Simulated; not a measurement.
# TbAl3: spectral function in the small cell's zone, part 3 of 3

Aim: the bands of TbAl3 unfolded onto the small cell's zone, to see what the superstructure does to them. Spin–orbit coupling is left out of the bands unless a step names it.

DFT, LDA+U, plane-wave PAW, default files, scalar-relativistic (the session's first sound run).

So far. Step 2 (Effective bands): At this lattice the functional leaves a pressure of -3.8 GPa, which narrows the bands against the functional's own equilibrium. At the Fermi level the DOS is 4.46 states/eV a cell, and on the broadened curves Al 3p holds 50 % of the total there.

In doubt: a part-filled 4f shell, where there is one, can sit in one of many states, so energies may not be the lowest and differences between runs may mislead; derivatives with an open 4f shell can jump between states, which bears on forces and vibrations.

**3. With PBEsol**

This step: DFT, PBEsol+U, plane-wave PAW, default files, scalar-relativistic.

The run is repeated with PBEsol on the same cell, to see how much the levels hang on the functional.

Input file input.yaml:

```yaml
crystal:
  lattice:
    - [3.1013119302, 1.7905432777, 6.9913174584]
    - [-3.1013119302, 1.7905432777, 6.9913174584]
    - [0.0, -3.5810865555, 6.9913174584]
  atoms:
    - { symbol: Tb, position: [0.0, 0.0, 0.0], spin: 6.0 }
    - { symbol: Tb, position: [0.21727143, 0.21727143, 0.21727143], spin: 6.0 }
    - { symbol: Tb, position: [0.78272857, 0.78272857, 0.78272857], spin: 6.0 }
    - { symbol: Al, position: [0.73310315, 0.29891869, 0.29891869] }
    - { symbol: Al, position: [0.29891869, 0.29891869, 0.73310315] }
    - { symbol: Al, position: [0.29891869, 0.73310315, 0.29891869] }
    - { symbol: Al, position: [0.5, 0.0, 0.5] }
    - { symbol: Al, position: [0.0, 0.5, 0.5] }
    - { symbol: Al, position: [0.5, 0.5, 0.0] }
    - { symbol: Al, position: [0.26689685, 0.70108131, 0.70108131] }
    - { symbol: Al, position: [0.70108131, 0.26689685, 0.70108131] }
    - { symbol: Al, position: [0.70108131, 0.70108131, 0.26689685] }
magnetization:
  spin_polarized: true
kpoints:
  mp_grid: { grid: [8, 8, 8] }
scf:
  occupations: { method: fermi_dirac, width: 0.05 }
  n_extra_bands: 14
hamiltonian:
  xc: pbesol
  pseudopotentials: { kind: paw }
  hubbard: [{ species: Tb, l: f, u_eff: 6 }]
output:
  forces: true
  stress: true
  eigenstates:
    kpoints:
      - [0.0, 0.0, 0.0]
      - [0.125, 0.125, 0.125]
      - [0.25, 0.25, 0.25]
      - [0.375, 0.375, 0.375]
      - [0.5, 0.5, 0.5]
      - [0.5, 0.4462665, -0.4462665]
      # [... 46 more points ...]
      - [0.10746733, -0.10746733, 0.0]
      - [0.05373367, -0.05373367, 0.0]
    e_range: [-9.0, 4.0]
    unfold: { supercell_matrix: [[1, 1, -1], [-1, 1, 1], [1, -1, 1]] }
```

Started as:

```bash
$ dft run input.yaml --threads 4 --pin off --max-ram 10240MiB --backend cpu --events-out ev --progress --plain --runs-dir out
```

Numbers of over 12 decimals in the logs are rounded to 6 here.

What it wrote:

```text
[...]
Crystal: 12 atoms, lattice volume = 232.938 Å³
Basis set: ecut = 420 eV, 4583 PW (Γ), exchange–correlation on 108×108×108 points (8 copies of the dense FFT grid, shifted against one another)
Bands: 67, of which v1, the nominal top of the filled ones, is band 42 counted from 1 (41 counted from 0)
Symmetry: 12 space group operations
[...]
k-points: 65 of 512
[...]
SCF iter   1: F=—  HF=-34234.771969 eV  |F-HF|=—  |Δ(HF+E_count)|=         —  Δρ=5.78e-2 (↑1.19e-2 ↓5.78e-2)  dr2=8.02e0  dr2_m=1.64e0  M=18.235 μB ∫|m|=18.412 μB  β_m=0.30  ethr=3.10e-3  ⟨swp⟩=5.9  Hψ=36683  notcnv=0  defer=441
[...]
SCF iter   7: F=—  HF=-34236.296669 eV  |F-HF|=—  |Δ(HF+E_count)|=   5.17e-5  Δρ=5.32e-5 (↑5.32e-5 ↓4.09e-5)  dr2=9.91e-6  dr2_m=2.66e-6  M=18.315 μB ∫|m|=18.642 μB  β_m=0.92  ethr=1.75e-7  ⟨swp⟩=2.0  Hψ=15363  notcnv=0
Bands: 56, of which v1, the nominal top of the filled ones, is band 42 counted from 1 (41 counted from 0)
Symmetry: 4 space group operations
k-points: 150 of 512
[...]
SCF iter   1: F=—  HF=-34236.323893 eV  |F-HF|=—  |Δ(HF+E_count)|=         —  Δρ=1.49e-2 (↑1.05e-4 ↓1.49e-2)  dr2=8.19e-2  dr2_m=1.19e-1  M=18.313 μB ∫|m|=18.637 μB  ethr=1.19e-6  ⟨swp⟩=10.3  Hψ=112510  notcnv=0  defer=650
[...]
SCF iter   8: F=-34236.341799 eV  HF=-34236.341799 eV  |F-HF|=1.07e-8  |Δ(HF+E_count)|=   1.42e-8  Δρ=1.01e-6 (↑1.01e-6 ↓6.60e-7)  dr2=4.12e-9  dr2_m=4.11e-10  M=18.313 μB ∫|m|=18.654 μB  ethr=3.12e-11  ⟨swp⟩=2.8  Hψ=61715  notcnv=0
SCF 1 converged in 8 iterations: F = -34236.341799 eV  dr2 = 4.12e-9
[...]
NSCF: frozen V_eff on 54 k-points
SCF converged after 15 iterations (7 of them in the search for the orbital order of the open f shells)
Magnetization: 18.3127 μB (51.1564 up, 32.8436 down)
Absolute magnetization: 18.6545 μB (∫|ρ↑−ρ↓|, with the PAW one-centre terms)
[...]
Per-site moments (μB) at R_I (Å): [(6.075516, 1.268656), (6.072025, 1.246525), (6.072025, 1.246525), (-0.010270, 1.110897), (-0.011494, 1.110897), (-0.011494, 1.110897), (-0.014873, 1.180704), (-0.013355, 1.180704), (-0.014873, 1.180704), (-0.010270, 1.110897), (-0.011494, 1.110897), (-0.011494, 1.110897)]
Free energy (F): -34236.341799 eV
[...]
Internal energy: -34236.306650 eV  (E = F + TS)
E sigma→0 (E₀):  -34236.324225 eV
Entropy (-TS):   -0.035149 eV (-2.929 meV/atom)
Fermi energy:    9.882367 eV
[...]
--- Forces (eV/Å), atoms counted from 1 ---
  atom   1  Tb    -0.00000000     0.00000000     0.00000000
  atom   2  Tb     0.04363878     0.02519486     0.04098355
  atom   3  Tb    -0.04363878    -0.02519486    -0.04098355
  atom   4  Al     0.17741576     0.10243104    -0.03836462
  atom   5  Al    -0.00233028    -0.23026101    -0.04279108
  atom   6  Al    -0.20057702     0.11311242    -0.04279108
  atom   7  Al     0.00000000    -0.00000000     0.00000000
  atom   8  Al     0.00000000     0.00000000     0.00000000
  atom   9  Al    -0.00000000     0.00000000     0.00000000
  atom  10  Al    -0.17741576    -0.10243104     0.03836462
  atom  11  Al     0.20057702    -0.11311242     0.04279108
  atom  12  Al     0.00233028     0.23026101     0.04279108
  max |Σ_I F_I| component: 5.55e-17 eV/Å
--- Stress (GPa, compression-positive) ---
       -1.840900      -0.113626      -0.053018
       -0.113626      -1.709696      -0.030610
       -0.053015      -0.030608      -1.127946
  P = ⅓ Tr σ = -1.5595 GPa (-15.595 kbar)
--- Band table (eV; the first three rows and the last of 300) ---
  k-point 0 ↑: bands = [... 38 lower, 5.0880, 5.1075, 6.2931, 6.9619, 6.9862, 6.9873, 7.6727, 7.6833, ... 10 higher]
  k-point 1 ↑: bands = [... 38 lower, 5.0660, 5.0872, 6.5639, 6.7216, 7.0553, 7.2652, 7.5196, 7.7907, ... 10 higher]
  k-point 2 ↑: bands = [... 38 lower, 5.0635, 5.0694, 6.1691, 6.7621, 7.3203, 7.4157, 7.6955, 8.0935, ... 10 higher]
  k-point 149 ↓: bands = [... 38 lower, 12.1036, 12.1158, 12.1567, 12.2136, 12.2514, 12.2593, 12.2893, 12.3025, ... 10 higher]
Occupation matrices written to <dir>
```

It took 2.8 min on 4 threads of AMD EPYC 9R14 (Zen 4), shared host; peak memory 3.9 GiB.

This step gave:

- free energy: -34236.3418 eV
- energy at zero smearing: -34236.3242 eV
- smearing term TS: 0.03515 eV
- Fermi energy: 9.882 eV
- magnetization: 18.31 μB
- absolute magnetization: 18.65 μB
- pressure: -1.560 GPa

A(k,E), total, spin up over k along the path and E. Zero: Fermi level.

Ten even steps from '0' (0.02 eV⁻¹) to '9' (4.92 eV⁻¹), each cell a mean:
```
000000000000000000000000000000
000000000001111000000000000000
000000110011112210000011111000
100001121110000011110121102101
000000111010000001101111100111
000001111100000111101010011020
100000111100001100000011111112
000000221222221100000001122111
010002343433221000000002442210
010121013332222000000001245422
000110013221011100000000012222
001000012111110000000000212221
001100010122320000000002110110
001100000001111000000011010000
000000110000001100000120100023
010001110000110121000100100011
100000000000010011001101000000
200012100000001001232011000000
211122111111111222332221111111
221223222211111222222222222111
787887777777777777777777777777
779987777777777787777787777777
```
Columns: k along the path (Å⁻¹) from 0 to 5.68 (not evenly spaced); rows upwards: E (eV) from -8.7 to 2.90.

Peaks of A(k,E) at the labelled points: for each region the eleven nearest the zero at most, each over 6 % of that point's highest, and the highest may be left out; weight and spread sum the levels within three half widths or 0.3 eV, so near peaks share levels. Peaks of the spectral function, the first 40 of 84 rows:

| point | weight on | E (eV) | A (1/eV) | weight near the peak | rms spread of levels (eV) |
| --- | --- | --- | --- | --- | --- |
| Γ | total | -8.22 | 7.621 | 4.518 | 0.091 |
| Γ | total | -7.1 | 1.926 | 0.736 | 0.066 |
| Γ | total | -6.54 | 5.463 | 2.929 | 0.065 |
| Γ | total | -4.9 | 0.472 | 0.194 | 0.079 |
| Γ | total | -3.84 | 1.556 | 0.952 | 0.143 |
| Γ | total | -2.84 | 0.962 | 0.455 | 0.067 |
| Γ | total | -1.98 | 1.113 | 0.65 | 0.115 |
| Γ | total | -0.24 | 1.91 | 1.123 | 0.134 |
| Γ | total | 1 | 2.838 | 1.494 | 0.119 |
| Γ | total | 2.38 | 4.063 | 3.888 | 0.217 |
| Γ | total | 2.72 | 4.355 | 3.72 | 0.189 |
| T | total | -8.24 | 8.418 | 6.221 | 0.167 |
| T | total | -7.14 | 1.614 | 0.735 | 0.064 |
| T | total | -4.02 | 4.16 | 2.346 | 0.099 |
| T | total | -3.1 | 2.368 | 1.132 | 0.114 |
| T | total | -2.36 | 0.681 | 0.358 | 0.175 |
| T | total | -1.94 | 0.829 | 0.431 | 0.168 |
| T | total | -1.28 | 1.53 | 0.854 | 0.085 |
| T | total | 2.36 | 4.696 | 4.298 | 0.23 |
| T | total | 2.74 | 4 | 3.385 | 0.19 |
| H_2 | total | -7.14 | 1.711 | 0.863 | 0.084 |
| H_2 | total | -6.4 | 0.765 | 0.346 | 0.09 |
| H_2 | total | -5.38 | 1.194 | 0.598 | 0.073 |
| H_2 | total | -3.9 | 2.287 | 1.574 | 0.156 |
| H_2 | total | -2.38 | 3.935 | 3.137 | 0.205 |
| H_2 | total | -1.74 | 3.883 | 2.855 | 0.192 |
| H_2 | total | -1.42 | 3.964 | 3.123 | 0.196 |
| H_2 | total | -0.46 | 1.561 | 1.04 | 0.239 |
| H_2 | total | 0.06 | 2.559 | 1.374 | 0.126 |
| H_2 | total | 0.88 | 2.86 | 1.722 | 0.176 |
| H_2 | total | 2.42 | 4.997 | 4.123 | 0.206 |
| H_0 | total | -7.14 | 1.711 | 0.863 | 0.084 |
| H_0 | total | -6.4 | 0.765 | 0.346 | 0.09 |
| H_0 | total | -5.38 | 1.194 | 0.598 | 0.073 |
| H_0 | total | -3.9 | 2.287 | 1.574 | 0.156 |
| H_0 | total | -2.38 | 3.935 | 3.137 | 0.205 |
| H_0 | total | -1.74 | 3.883 | 2.855 | 0.192 |
| H_0 | total | -1.42 | 3.964 | 3.123 | 0.196 |
| H_0 | total | -0.46 | 1.561 | 1.04 | 0.239 |
| H_0 | total | 0.06 | 2.559 | 1.374 | 0.126 |

The cell carries a net spin moment of 18.31 μB and an absolute one of 18.65 μB. Forces of up to 0.23 eV/Å remain, so this geometry is not at rest at this level. At -1.6 GPa the cell is away from the equilibrium volume of this level: left free, it would shrink.

**4. Outcome**

| Quantity | Value |
| --- | --- |
| least gap of the main run, on its meshes and path | under 0.05 eV or none |
| weight of the stored levels near the edges (6 eV each way at most) held by levels of under half a state | 57 %, in 10.0 levels a point |
| strongest listed peak within 13 eV of the zero, at 1486.7 eV | 8.2 eV binding, mostly Tb 4f |
| strongest listed peak within 13 eV of the zero, at 21.2 eV | 8.2 eV binding, mostly Tb 4f |
| Tb 4f centre of the filled part | -7.53 eV (8.0 states an atom) |

In TbAl3, 0 % of the unfolded weight of the stored levels near the edges (6 eV each way at most) lies in levels of weight 0.8 or more, which follow one band of the small cell, and 57 % in levels under 0.5 (counting the strongest levels, 40 or so a point); close or degenerate levels can share a band's weight without a visible splitting, and the cell has no clear gap on its mesh. At 21.2 eV the valence spectrum has its highest listed peaks within 10.8 eV at 1.4 eV (Tb 5d), 3.8 eV (Tb 5d), 7.3 eV (Tb 4f) and 8.2 eV (Tb 4f). At 1486.7 eV the valence spectrum has its highest listed peak within 13 eV at 8.2 eV (Tb 4f). The shell named is the one with most of the intensity, cross sections included, not always the one with most states there. The state is magnetic, reached from one typed start; no other magnetic start was tried. The structure comes from a computed Materials Project entry, not from a measurement. Band theory can't give the multiplets or the screened and unscreened peaks that open f shells show in photoemission, so the f part is a rough guide. Spin–orbit coupling is left out, which matters for the heavy atoms here. The small cell is a construct: the lattice that results if the sites told apart by the superstructure are taken as alike. No such crystal need exist. Point labels of the unfolded spectra are those of the small cell's ideal zone; band tables of other cells use their own zones, and a strained cell shifts the points a little. In an ordered cell, fractional weights come from the new period, which folds the small cell's bands onto each other and mixes them.

[Logs are printed without paths, hosts, clocks, repeated set-up lines and the standing remarks that a program may print on its own settings, such as how far it seeks lower states.]

[Hosts, paths, dates, database ids (printed as entryN), source tags and the programs' standing remarks are cut or masked in the printed files.]

[Maps of the electrostatic potential energy from the program leave out the sawtooth potential of an applied field or a dipole correction, so their vacuum need not be flat; work functions include it.]
